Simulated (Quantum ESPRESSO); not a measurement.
# SiC (Moissanite): modes at Γ and the response to a field, part 3 of 3

Which modes does SiC (Moissanite) have at the zone centre?

Quantum ESPRESSO 7.5; DFT LDA, scalar-relativistic, plane waves, PseudoDojo norm-conserving pseudopotentials.

So far. Step 5 (Linear response at Γ): The acoustic modes at Γ come out as far as 0.5 cm⁻¹ from zero, where they should vanish, a small numerical error; the Born charges miss their sum rule by 0.024 e, which is fair. Step 6 (Modes with the sum rule): The rule moves no optical mode by more than 0.1 cm⁻¹. The relaxed cell has a = 3.054, c = 5.012 Å (conventional setting).

### 7. Modes along a direction of q (1 0 0)

A longitudinal polar mode sets up a macroscopic field that stiffens it; the term hangs on the direction from which q goes to zero.

The input, dynmat.in:

```
 &input
    fildyn='g.dyn',
    asr='crystal',
    fileig='dynmat.eig',
    q(1)=1.0,
    q(2)=0.0,
    q(3)=0.0,
 /
```

Command:

```bash
$ dynmat.x -in dynmat.in > dynmat.out
```

The program printed:

```text
[banner, memory and clock lines left out]
Program DYNMAT v.7.5

     Reading Dynamical Matrix from file g.dyn
     ...Force constants read
     ...epsilon and Z* read
     Acoustic Sum Rule: || Z*(ASR) - Z*(orig)|| =    1.691681E-02
     Acoustic Sum Rule: ||dyn(ASR) - dyn(orig)||=    6.791171E-07

     Polarizability (A^3 units)
     multiply by 0.333700 for Clausius-Mossotti correction
        18.972177   -0.000000    0.000000
        -0.000000   18.972177   -0.000000
         0.000000   -0.000000   19.951083

     IR activities are in (D/A)^2/amu units

# mode   [cm-1]    [THz]      IR
    1     -0.00   -0.0000    0.0000
    2     -0.00   -0.0000    0.0000
    3     -0.00   -0.0000    0.0000
    4    258.98    7.7641    0.0000
    5    258.98    7.7641    0.0000
    6    599.03   17.9584    0.0000
    7    768.35   23.0345    0.0000
    8    768.35   23.0345    0.0000
    9    771.53   23.1298   45.5845
   10    801.56   24.0303   39.6195
   11    843.21   25.2788    0.0000
   12    972.36   29.1507   39.6195

[end of the log left out, with the tail of the file of modes that dynmat.x writes under the same name]
```

Wall time 0.45 s (1 thread of Arm Neoverse V1, shared host).

Read from the output:

```yaml
highest_mode_moved_by_the_lo_to_term: 972.4 cm⁻¹
```

Zone-centre frequencies as printed; negative means imaginary. Modes:

```tsv
mode	frequency (cm⁻¹)
1	0
2	0
3	0
4	259
5	259
6	599
7	768.4
8	768.4
9	771.5
10	801.6
11	843.2
12	972.4
```

The field moves one mode, from 802 to 972 cm⁻¹; the others stay.

### 8. The LO-TO splitting (0 0 1)

The input, dynmat.in:

```
 &input
    fildyn='g.dyn',
    asr='crystal',
    fileig='dynmat.eig',
    q(1)=0.0,
    q(2)=0.0,
    q(3)=1.0,
 /
```

Command:

```bash
$ dynmat.x -in dynmat.in > dynmat.out
```

The program printed:

```text
[banner, memory and clock lines left out]
Program DYNMAT v.7.5

     Reading Dynamical Matrix from file g.dyn
     ...Force constants read
     ...epsilon and Z* read
     Acoustic Sum Rule: || Z*(ASR) - Z*(orig)|| =    1.691681E-02
     Acoustic Sum Rule: ||dyn(ASR) - dyn(orig)||=    6.791171E-07

     Polarizability (A^3 units)
     multiply by 0.333700 for Clausius-Mossotti correction
        18.972177   -0.000000    0.000000
        -0.000000   18.972177   -0.000000
         0.000000   -0.000000   19.951083

     IR activities are in (D/A)^2/amu units

# mode   [cm-1]    [THz]      IR
    1     -0.00   -0.0000    0.0000
    2      0.00    0.0000    0.0000
    3      0.00    0.0000    0.0000
    4    258.98    7.7641    0.0000
    5    258.98    7.7641    0.0000
    6    599.03   17.9584    0.0000
    7    768.35   23.0345    0.0000
    8    768.35   23.0345    0.0000
    9    801.56   24.0303   39.6195
   10    801.56   24.0303   39.6195
   11    843.21   25.2788    0.0000
   12    963.91   28.8974   45.5845

[end of the log left out, with the tail of the file of modes that dynmat.x writes under the same name]
```

The job ended after 0.45 s (1 thread).

Read from the output:

```
highest mode moved by the LO-TO term : 963.9 cm⁻¹
```

Zone-centre frequencies as printed; negative means imaginary. Modes:

```tsv
mode	frequency (cm⁻¹)
1	0
2	0
3	0
4	259
5	259
6	599
7	768.4
8	768.4
9	801.6
10	801.6
11	843.2
12	963.9
```

The field moves one mode, from 772 to 964 cm⁻¹; the others stay.

### 9. The LO-TO splitting (1 1 1)

The input, dynmat.in:

```
 &input
    fildyn='g.dyn',
    asr='crystal',
    fileig='dynmat.eig',
    q(1)=1.0,
    q(2)=1.0,
    q(3)=1.0,
 /
```

Command:

```bash
$ dynmat.x -in dynmat.in > dynmat.out
```

The program printed:

```text
[banners, grids, parts of the stress and lines that vanish by symmetry left out]
[banner, memory and clock lines left out]
Program DYNMAT v.7.5

     Reading Dynamical Matrix from file g.dyn
     ...Force constants read
     ...epsilon and Z* read
     Acoustic Sum Rule: || Z*(ASR) - Z*(orig)|| =    1.691681E-02
     Acoustic Sum Rule: ||dyn(ASR) - dyn(orig)||=    6.791171E-07

     Polarizability (A^3 units)
     multiply by 0.333700 for Clausius-Mossotti correction
        18.972177   -0.000000    0.000000
        -0.000000   18.972177   -0.000000
         0.000000   -0.000000   19.951083

     IR activities are in (D/A)^2/amu units

# mode   [cm-1]    [THz]      IR
    1      0.00    0.0000    0.0000
    2      0.00    0.0000    0.0000
[...]
11    843.21   25.2788    0.0000
   12    969.75   29.0722   41.4089

[end of the log left out, with the tail of the file of modes that dynmat.x writes under the same name]
```

Wall time 0.45 s (1 thread).

Read from the output:

| Property | Result |
| --- | --- |
| highest mode moved by the LO-TO term | 969.8 cm⁻¹ |

Zone-centre frequencies as printed; negative means imaginary. Modes:

```tsv
mode	frequency (cm⁻¹)
1	0
2	0
3	0
4	259
5	259
6	599
7	768.4
8	768.4
9	781.6
10	801.6
11	843.2
12	969.8
```

The field moves 2 modes; the highest of them now lies at 970 cm⁻¹, where the highest that moved away lay at 802.

### 10. Results

```
space group after relaxation                                           : P6_3mc
volume per atom                                                        : 10.1 Å³
gap on the k-mesh                                                      : 2.14 eV
highest optical zone-centre mode (no LO-TO term)                       : 843.2 cm⁻¹
lowest optical zone-centre mode                                        : 259.0 cm⁻¹
highest mode moved by the LO-TO term                                   : 972.4 cm⁻¹
mean high-frequency dielectric constant                                : 6.99
largest Born charge in size (third of the trace)                       : 2.76 e
mean static dielectric constant                                        : 10.5
imaginary optical modes at the zone centre (no q mesh in this session) : none
```

**Reading.** At the LDA level the optical modes of SiC (Moissanite) at the zone centre (no LO-TO term) run from 259 to 843 cm⁻¹. Along the directions run, the highest mode that the macroscopic field moves lies at 972 cm⁻¹. Lattice motion raises the mean dielectric constant from 6.990 to 10.50. Of the 9 optical modes, 4 are Raman active alone, 2 are silent and 3 are both infrared and Raman active. These are harmonic frequencies at zero temperature: anharmonic shifts and linewidths and thermal expansion are left out.

[Host names and launcher messages were left out of these logs when they were recorded.]

[Logs are printed without paths, hosts, clocks, repeated set-up lines and the standing remarks that a program may print on its own settings, such as how far it seeks lower states.]

[Hosts, paths, dates, database ids (printed as entryN), source tags and the programs' standing remarks are cut or masked in the printed files.]
